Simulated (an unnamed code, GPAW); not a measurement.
# Accuracy in the optics of MgNiTe2 (model structure)

How far do the settings move the optical read-outs of MgNiTe2 (model structure)? The structure is a model built here, which may or may not match a known phase. It was built so: 1 of the 2 Ni atoms of the cell replaced by Mg in the P6_3/mmc structure of NiTe. The cell is first relaxed with the unnamed code.

Program: GPAW 26.7.0. Level of theory: DFT, PBE, plane-wave PAW (GPAW data sets), scalar-relativistic, RPA, optical limit. Results are calculated unless marked as measured.

### Step 1. Set-up

Symmetry: P-3m1, No. 164, trigonal system. Conventional cell: a = 4.073 Å, b = 4.073 Å, c = 5.510 Å, α = 90.00°, β = 90.00°, γ = 120.00°. Nearest to Te lie 3 Mg at 2.73 Å and 3 Ni at 2.73 Å. Nearest to Ni lie 6 Te at 2.73 Å and 2 Mg at 2.76 Å. Nearest to Mg lie 6 Te at 2.73 Å and 2 Ni at 2.76 Å. 1 of the 2 Ni atoms of the cell replaced by Mg in the P6_3/mmc structure of NiTe. Farther neighbours and most contacts between anions are not listed.

Structure file:

```cif
data_structure
_symmetry_space_group_name_H-M 'P 1'
_symmetry_Int_Tables_number 1
_cell_length_a 4.0725
_cell_length_b 4.0725
_cell_length_c 5.5103
_cell_angle_alpha 90.000
_cell_angle_beta 90.000
_cell_angle_gamma 120.000
_cell_volume 79.15
loop_
_atom_site_label
_atom_site_type_symbol
_atom_site_fract_x
_atom_site_fract_y
_atom_site_fract_z
_atom_site_occupancy
Te1 Te 0.66667 0.33333 0.75000 1
Te2 Te 0.33333 0.66667 0.25000 1
Ni3 Ni 0.00000 0.00000 0.00000 1
Mg4 Mg 0.00000 0.00000 0.50000 1
```

### Step 2. Relaxation

The structure was built or cut out here, so it is relaxed before any spectrum is computed.

This step: DFT, PBE, plane-wave PAW, default files, scalar-relativistic, relaxation (unnamed code).

input.yaml reads:

```yaml
crystal:
  lattice:
    - [4.0725383614, 0.0, 0.0]
    - [-2.0362691807, 3.5269216788, 0.0]
    - [0.0, 0.0, 5.51032863]
  atoms:
    - { symbol: Te, position: [0.6666666667, 0.3333333333, 0.75] }
    - { symbol: Te, position: [0.3333333333, 0.6666666667, 0.25] }
    - { symbol: Ni, position: [0.0, 0.0, 0.0], spin: 1.0 }
    - { symbol: Mg, position: [0.0, 0.0, 0.5] }
magnetization:
  spin_polarized: true
kpoints:
  mp_grid: { grid: [6, 6, 4] }
scf:
  occupations: { method: fermi_dirac, width: 0.05 }
hamiltonian:
  xc: pbe
output:
  forces: true
  stress: true
  write_density: true
  write_potential: true
  elf: true
  volumetric_format: npy
relax:
  f_tol: 0.02
  max_steps: 50
  cell: {}
```

Command:

```bash
> dft run input.yaml --threads 1 --pin off --max-ram 4096MiB --backend cpu --events-out ev --progress --plain --runs-dir out
```

Numbers of over 12 decimals in the logs are rounded to 6 here.

The program printed:

```text
Engine: dft, x86_64-unknown-linux-gnu
Pseudopotentials: kind: paw
Pseudopotential: Te, paw, valence charge 16, recommended cutoff 420 eV (normal), Te.paw
Pseudopotential: Ni, paw, valence charge 18, recommended cutoff 420 eV (normal), Ni.paw
Pseudopotential: Mg, paw, valence charge 10, recommended cutoff 420 eV (normal), Mg.paw
Functional definition: PBE
[...]
cell:  # Å, volume = 90.2691 Å³
    - [4.092342, 0, 7.0150742354048e-17]
    - [-2.046171, 3.544072, -3.5075371177023996e-17]
    - [9.491712777374955e-17, 0, 6.223931]
  atoms:
    - { symbol: Te, position: [0.666667, 0.333333, 0.784750] }
    - { symbol: Te, position: [0.333333, 0.666667, 0.215250] }
    - { symbol: Ni, position: [0, 0, 0] }
    - { symbol: Mg, position: [0.0, 0, 0.5] }
[key lines of the parts left out:]
SCF converged after 7 iterations
Magnetization: -0.0000 μB (30.0000 up, 30.0000 down)
Free energy (F): -21724.777495 eV
Fermi energy:    10.785509 eV
P = ⅓ Tr σ = -0.0038 GPa (-0.038 kbar)
```

The job ended after 80 s (1 thread of Intel Xeon 6975P-C (Granite Rapids), shared host; peak memory 0.53 GiB).

Relaxation path:

```csv
step,energy less that of the first step (eV),largest force component (eV/Å),pressure (GPa),volume (Å³)
1,0.0000,1.5417,10.63,79.15
2,-0.4942,0.3166,2.27,87.36
3,-0.5336,0.2138,-1.56,92.18
4,-0.5547,0.0563,-0.48,90.71
5,-0.5668,0.0535,0.25,89.80
6,-0.5697,0.0043,0.06,89.95
7,-0.5698,0.0006,0.00,90.04
8*,-0.5756,0.0001,0.13,90.04
9,-0.5763,0.0191,-0.02,90.32
10,-0.5764,0.0028,0.00,90.27
11*,-0.5764,0.0028,0.00,90.27
```

Relaxation steps marked * repeat the geometry before them on a plane-wave basis chosen anew for their cell, so energy and pressure can jump there.

Forces are held to the 12 operations that the run works with; a distortion that breaks them can't arise in this run.

```csv
cell as run,before,after,change
a (Å),4.073,4.092,+0.5 %
b (Å),4.073,4.092,+0.5 %
c (Å),5.510,6.224,+13.0 %
volume (Å³/atom),19.79,22.57,+14.1 %
```

The atoms that moved most (Å, as changes of fractional coordinates times the final cell):

```csv
atom,dx,dy,dz,length
Te1,0.000,0.000,0.216,0.216
Te2,0.000,0.000,-0.216,0.216
```

Final coordinates:

```
Te Ni Mg
1.0
     4.09234    0.00000    0.00000
    -2.04617    3.54407    0.00000
     0.00000    0.00000    6.22393
Te Ni Mg
2 1 1
Direct
  0.66667 0.33333 0.78475
  0.33333 0.66667 0.21525
  0.00000 0.00000 0.00000
  0.00000 0.00000 0.50000
```

The relaxation ends with a largest force component of 0.0028 eV/Å and a pressure of 0.00 GPa. The starting moments have collapsed: the run ends non-magnetic.

### Step 3. Ground state

First the ground state: is it a metal or has it a gap?

This step: DFT, PBE, plane-wave PAW (GPAW data sets), scalar-relativistic, ground state (GPAW 26.7.0).

gs.py reads:

```python
from ase import Atoms
from ase.dft.bandgap import bandgap
from gpaw import GPAW, PW, FermiDirac

atoms = Atoms(['Te', 'Te', 'Ni', 'Mg'],
              cell=[[4.092342286398, 0.000000000000, 0.000000000000],
                    [-2.046171143199, 3.544072381002, 0.000000000000],
                    [0.000000000000, 0.000000000000, 6.223930602100]],
              scaled_positions=[[0.666666666667, 0.333333333333, 0.784750408300],
                                [0.333333333333, 0.666666666667, 0.215249591700],
                                [0.000000000000, 0.000000000000, 1.000000000000],
                                [0.000000000000, 0.000000000000, 0.500000000000]],
              pbc=[True, True, True])
atoms.set_initial_magnetic_moments([0.0, 0.0, 1.0, 0.0])
atoms.calc = GPAW(mode=PW(500), xc='PBE', kpts={'size': (6, 6, 4), 'gamma': True},
                  occupations=FermiDirac(0.05), maxiter=150, txt='gs.txt')
print('energy (eV)', atoms.get_potential_energy())
print('Fermi level (eV)', atoms.calc.get_fermi_level())
print('valence electrons', atoms.calc.get_number_of_electrons())
print('gap (eV)', bandgap(atoms.calc, output=None)[0])
print('direct gap (eV)', bandgap(atoms.calc, direct=True, output=None)[0])
print('moments', atoms.get_magnetic_moments().round(3).tolist())
atoms.calc.write('gs.gpw')
```

Command:

```bash
> OMP_NUM_THREADS=1 python gs.py
```

The program printed:

```text
__  _  _
 | _ |_)|_||  |
 |__||  | ||/\| - 26.7.0

Versions:
  Python: 3.12.14
  ASE:    3.29.0
  Numpy:  2.5.5
  Scipy:  1.18.1
  Libxc:  7.0.0

Input parameters:
  mode=PW(ecut=500.0),
  kpts=MonkhorstPack(size=(6, 6, 4), gamma=True),
  maxiter=150,
  occupations=Occupations(name='fermi-dirac', width=0.05, fixmagmom=False),
  xc=XC(name='PBE')

Diagonalizing LCAO Hamiltonian
Converting LCAO to pw mode

       Ni
[...]
|         25 |        13.388 |     0.000 |        13.388 |     0.000 |
|        ... |               |           |               |           |
|         27 |        13.927 |     0.000 |        13.927 |     0.000 |

No gap
No difference between direct/indirect transitions

--- standard output ---
energy (eV) -16.634033
Fermi level (eV) 6.826322
valence electrons 38.0
gap (eV) 0.0
direct gap (eV) 0.0
moments [0.0, 0.0, 0.0, -0.0]
[key lines of the parts left out:]
Converged in 15 steps
Free energy:     -16.646525
dipole moment: (-7.039655, -12.193040, 12.462061)  # |e|*Ang
```

This step gave:

```
energy       : -16.63 eV
Fermi energy : 6.826 eV
electrons    : 38
```

There are states at the Fermi level within the smearing, so the occupations stay smeared and the carriers get a Drude term.

### Step 4. Bands for the response

At the fixed density, many empty bands are solved on the mesh of the response, since the spectrum sums over them.

This step: DFT, PBE, plane-wave PAW (GPAW data sets), scalar-relativistic, bands at fixed density (GPAW 26.7.0).

nscf.py reads:

```python
from ase.dft.bandgap import bandgap
from gpaw import GPAW, FermiDirac

calc = GPAW('gs.gpw').fixed_density(kpts={'size': (12, 12, 6), 'gamma': True}, nbands=68, convergence={'bands': 62},
                                    occupations=FermiDirac(0.05), txt='nscf.txt')
print('gap (eV)', bandgap(calc, output=None)[0])
print('direct gap (eV)', bandgap(calc, direct=True, output=None)[0])
print('top band over the Fermi level (eV)', min(calc.get_eigenvalues(kpt=k)[61] for k in range(len(calc.get_ibz_k_points()))) - calc.get_fermi_level())
calc.write('full.gpw', mode='all')
```

Command:

```bash
> OMP_NUM_THREADS=1 python nscf.py
```

The program printed:

```text
Diagonalizing LCAO Hamiltonian
Converting LCAO to pw mode
convergence criteria:
- Maximum integral of absolute [eigenst]ate change: 4e-08 eV^2 / valence electron
maximum number of iterations: 150

SCF iterations
|iter     |      energy | eigst |  dens |  magmom |
|iter:   1||             | +3.50 |       |  +0.0000|
|iter:   2||             | +2.41 |       |  +0.0000|
|iter:   3||             | +1.41 |       |  +0.0000|
[...]
|iter:  21||             | -7.06 |       |  +0.0000|
|iter:  22||             | -7.34 |       |  +0.0000|
|iter:  23||             | -7.59c|       |  +0.0000|
SCF steps: 23
  __  _  _
 | _ |_)|_||  |
 |__||  | ||/\| - 26.7.0

Versions:
  Python: 3.12.14
  ASE:    3.29.0
  Numpy:  2.5.5
  Scipy:  1.18.1
  Libxc:  7.0.0

Input parameters:
  mode=PW(ecut=500.0),
  convergence={'bands': 62},
  gpts=array([24, 24, 35]),
  kpts=MonkhorstPack(size=(12, 12, 6), gamma=True),
  maxiter=150,
  nbands=68,
  occupations=Occupations(name='fermi-dirac', width=0.05, fixmagmom=False),
  parallel={},
  xc=XC(name='PBE')

--- standard output ---
gap (eV) 0.0
direct gap (eV) 0.0
top band over the Fermi level (eV) 26.029479
```

### Step 5. Dielectric function, RPA

Local fields let the induced charge screen the field inside the cell, which as a rule lowers ε, most along directions where the density is uneven.

This step: DFT, PBE, plane-wave PAW (GPAW data sets), scalar-relativistic, RPA, optical limit (GPAW 26.7.0).

df.py reads:

```python
from gpaw.response.df import DielectricFunction

df = DielectricFunction('full.gpw', frequencies={'type': 'nonlinear', 'domega0': 0.03, 'omega2': 8},
                        ecut=80,
                        eta=0.1,
                        nbands=62,
                        rate=0.1,
                        txt='df.txt')
for direction in ['x', 'z']:
    df.get_dielectric_function(xc='RPA', direction=direction, filename=f'df_{direction}.csv')
```

Command:

```bash
> OMP_NUM_THREADS=1 python df.py
```

The program printed:

```text
Using integrator: PointIntegrator
NonLinearFrequencyDescriptor(from 0.000 to 106.549 eV, 546 points)
Nonperiodic BCs:  [False False False]
Using integrator: PointIntegrator
NonLinearFrequencyDescriptor(from 0.000 to 106.549 eV, 546 points)
Nonperiodic BCs:  [False False False]
Using integrator: PointIntegrator

Calculating chi0 body with:
    Ground state adapter containing:
    Number of spins: 2
    Number of kpoints: 864
    Number of irreducible kpoints: 100
    Number of completely occupied states: 17
    Number of partially occupied states: 20

[...]
Integral kind: spectral function wings

Calculating drude chi0 with:
    Number of frequency points:546
    Plasma frequency decay rate: 0.1 eV

    Ground state adapter containing:
    Number of spins: 2
    Number of kpoints: 864
    Number of irreducible kpoints: 100
    Number of completely occupied states: 17
    Number of partially occupied states: 20

Symmetries of q_c:
    Direct symmetries (Uq -> q): 12
    Indirect symmetries (TUq -> q): 0
In total 12 allowed symmetries.

100 groups of equivalent kpoints. 88.425926% reduction.

Integral kind: intraband
Plasma frequency:
[[3.08-0.j 0.  +0.j 0.  +0.j]
 [0.  +0.j 3.08-0.j 0.  +0.j]
 [0.  +0.j 0.  +0.j 4.52-0.j]]
```

This step gave:

* centre of weight of the strongest loss peak in the window: 17.00 eV

The Im ε has structure finer than the step of the table below, so its rows give means over 1 eV, whole bins alone (the curve runs from 0.305 to 25.9 eV). Peaks (eV: height): E ∥ z 1.8: 12.5, 5.0: 9.02.

Sum at mesh points, not converged in k. Im ε against photon energy; means over each step:

```csv
photon energy (eV),E ∥ x,E ∥ z
1,32.2,23.9
2,9.02,9.53
3,6.73,6.33
4,8.12,6.37
5,7.59,7.74
6,7.04,5.94
7,5.12,4.79
8,3.56,3.35
9,2.32,2.22
10,1.63,1.45
11,1.15,1.00
12,1.03,0.895
13,0.833,0.796
14,0.643,0.649
15,0.472,0.521
16,0.412,0.422
17,0.347,0.384
18,0.290,0.351
19,0.294,0.366
20,0.243,0.368
21,0.226,0.329
22,0.194,0.281
23,0.186,0.252
24,0.182,0.232
25,0.172,0.191
```

### Step 6. Local-field cutoff, 100 eV

Local fields come from the short-wavelength part of the response; the cutoff sets how many plane waves describe it.

df.py reads:

```python
from gpaw.response.df import DielectricFunction

df = DielectricFunction('full.gpw', frequencies={'type': 'nonlinear', 'domega0': 0.03, 'omega2': 8},
                        ecut=100,
                        eta=0.1,
                        nbands=62,
                        rate=0.1,
                        txt='df.txt')
for direction in ['z']:
    df.get_dielectric_function(xc='RPA', direction=direction, filename=f'df_{direction}.csv')
```

Command:

```bash
> OMP_NUM_THREADS=1 python df.py
```

The program printed:

```text
Using integrator: PointIntegrator
NonLinearFrequencyDescriptor(from 0.000 to 106.549 eV, 546 points)
Nonperiodic BCs:  [False False False]
Using integrator: PointIntegrator
NonLinearFrequencyDescriptor(from 0.000 to 106.549 eV, 546 points)
Nonperiodic BCs:  [False False False]
Using integrator: PointIntegrator

Calculating chi0 body with:
    Ground state adapter containing:
    Number of spins: 2
    Number of kpoints: 864
    Number of irreducible kpoints: 100
    Number of completely occupied states: 17
    Number of partially occupied states: 20

[...]
Integral kind: spectral function wings

Calculating drude chi0 with:
    Number of frequency points:546
    Plasma frequency decay rate: 0.1 eV

    Ground state adapter containing:
    Number of spins: 2
    Number of kpoints: 864
    Number of irreducible kpoints: 100
    Number of completely occupied states: 17
    Number of partially occupied states: 20

Symmetries of q_c:
    Direct symmetries (Uq -> q): 12
    Indirect symmetries (TUq -> q): 0
In total 12 allowed symmetries.

100 groups of equivalent kpoints. 88.425926% reduction.

Integral kind: intraband
Plasma frequency:
[[3.08-0.j 0.  +0.j 0.  +0.j]
 [0.  +0.j 3.08-0.j 0.  +0.j]
 [0.  +0.j 0.  +0.j 4.52+0.j]]
```

Numbers from this step:

| Item | Value |
| --- | --- |
| centre of weight of the main loss peak, E along z | 16.46 eV |

The Im ε has structure finer than the step of the table below, so its rows give means over 1 eV, whole bins alone (the curve runs from 0.305 to 25.9 eV). Peaks (eV: height): base run 1.8: 12.5, 5.0: 9.02; local-field cutoff, 100 eV 1.8: 12.5, 5.0: 9.02.

The runs together. Table of Im ε by photon energy; means over each step:

```csv
photon energy (eV),base run,"local-field cutoff, 100 eV"
1,23.9,23.9
2,9.53,9.53
3,6.33,6.33
4,6.37,6.37
5,7.74,7.74
6,5.94,5.94
7,4.79,4.79
8,3.35,3.35
9,2.22,2.22
10,1.45,1.45
11,1.00,1.00
12,0.895,0.895
13,0.796,0.796
14,0.649,0.649
15,0.521,0.521
16,0.422,0.422
17,0.384,0.384
18,0.351,0.351
19,0.366,0.366
20,0.368,0.368
21,0.329,0.329
22,0.281,0.282
23,0.252,0.252
24,0.232,0.232
25,0.191,0.191
```

(Part 1 of 2 ends here.)

[Machine, clock and banner lines and Python warnings are left out of the logs.]

[Logs are printed without paths, hosts, clocks, repeated set-up lines and the standing remarks that a program may print on its own settings, such as how far it seeks lower states.]

[Hosts, paths, dates, database ids (printed as entryN), source tags and the programs' standing remarks are cut or masked in the printed files.]
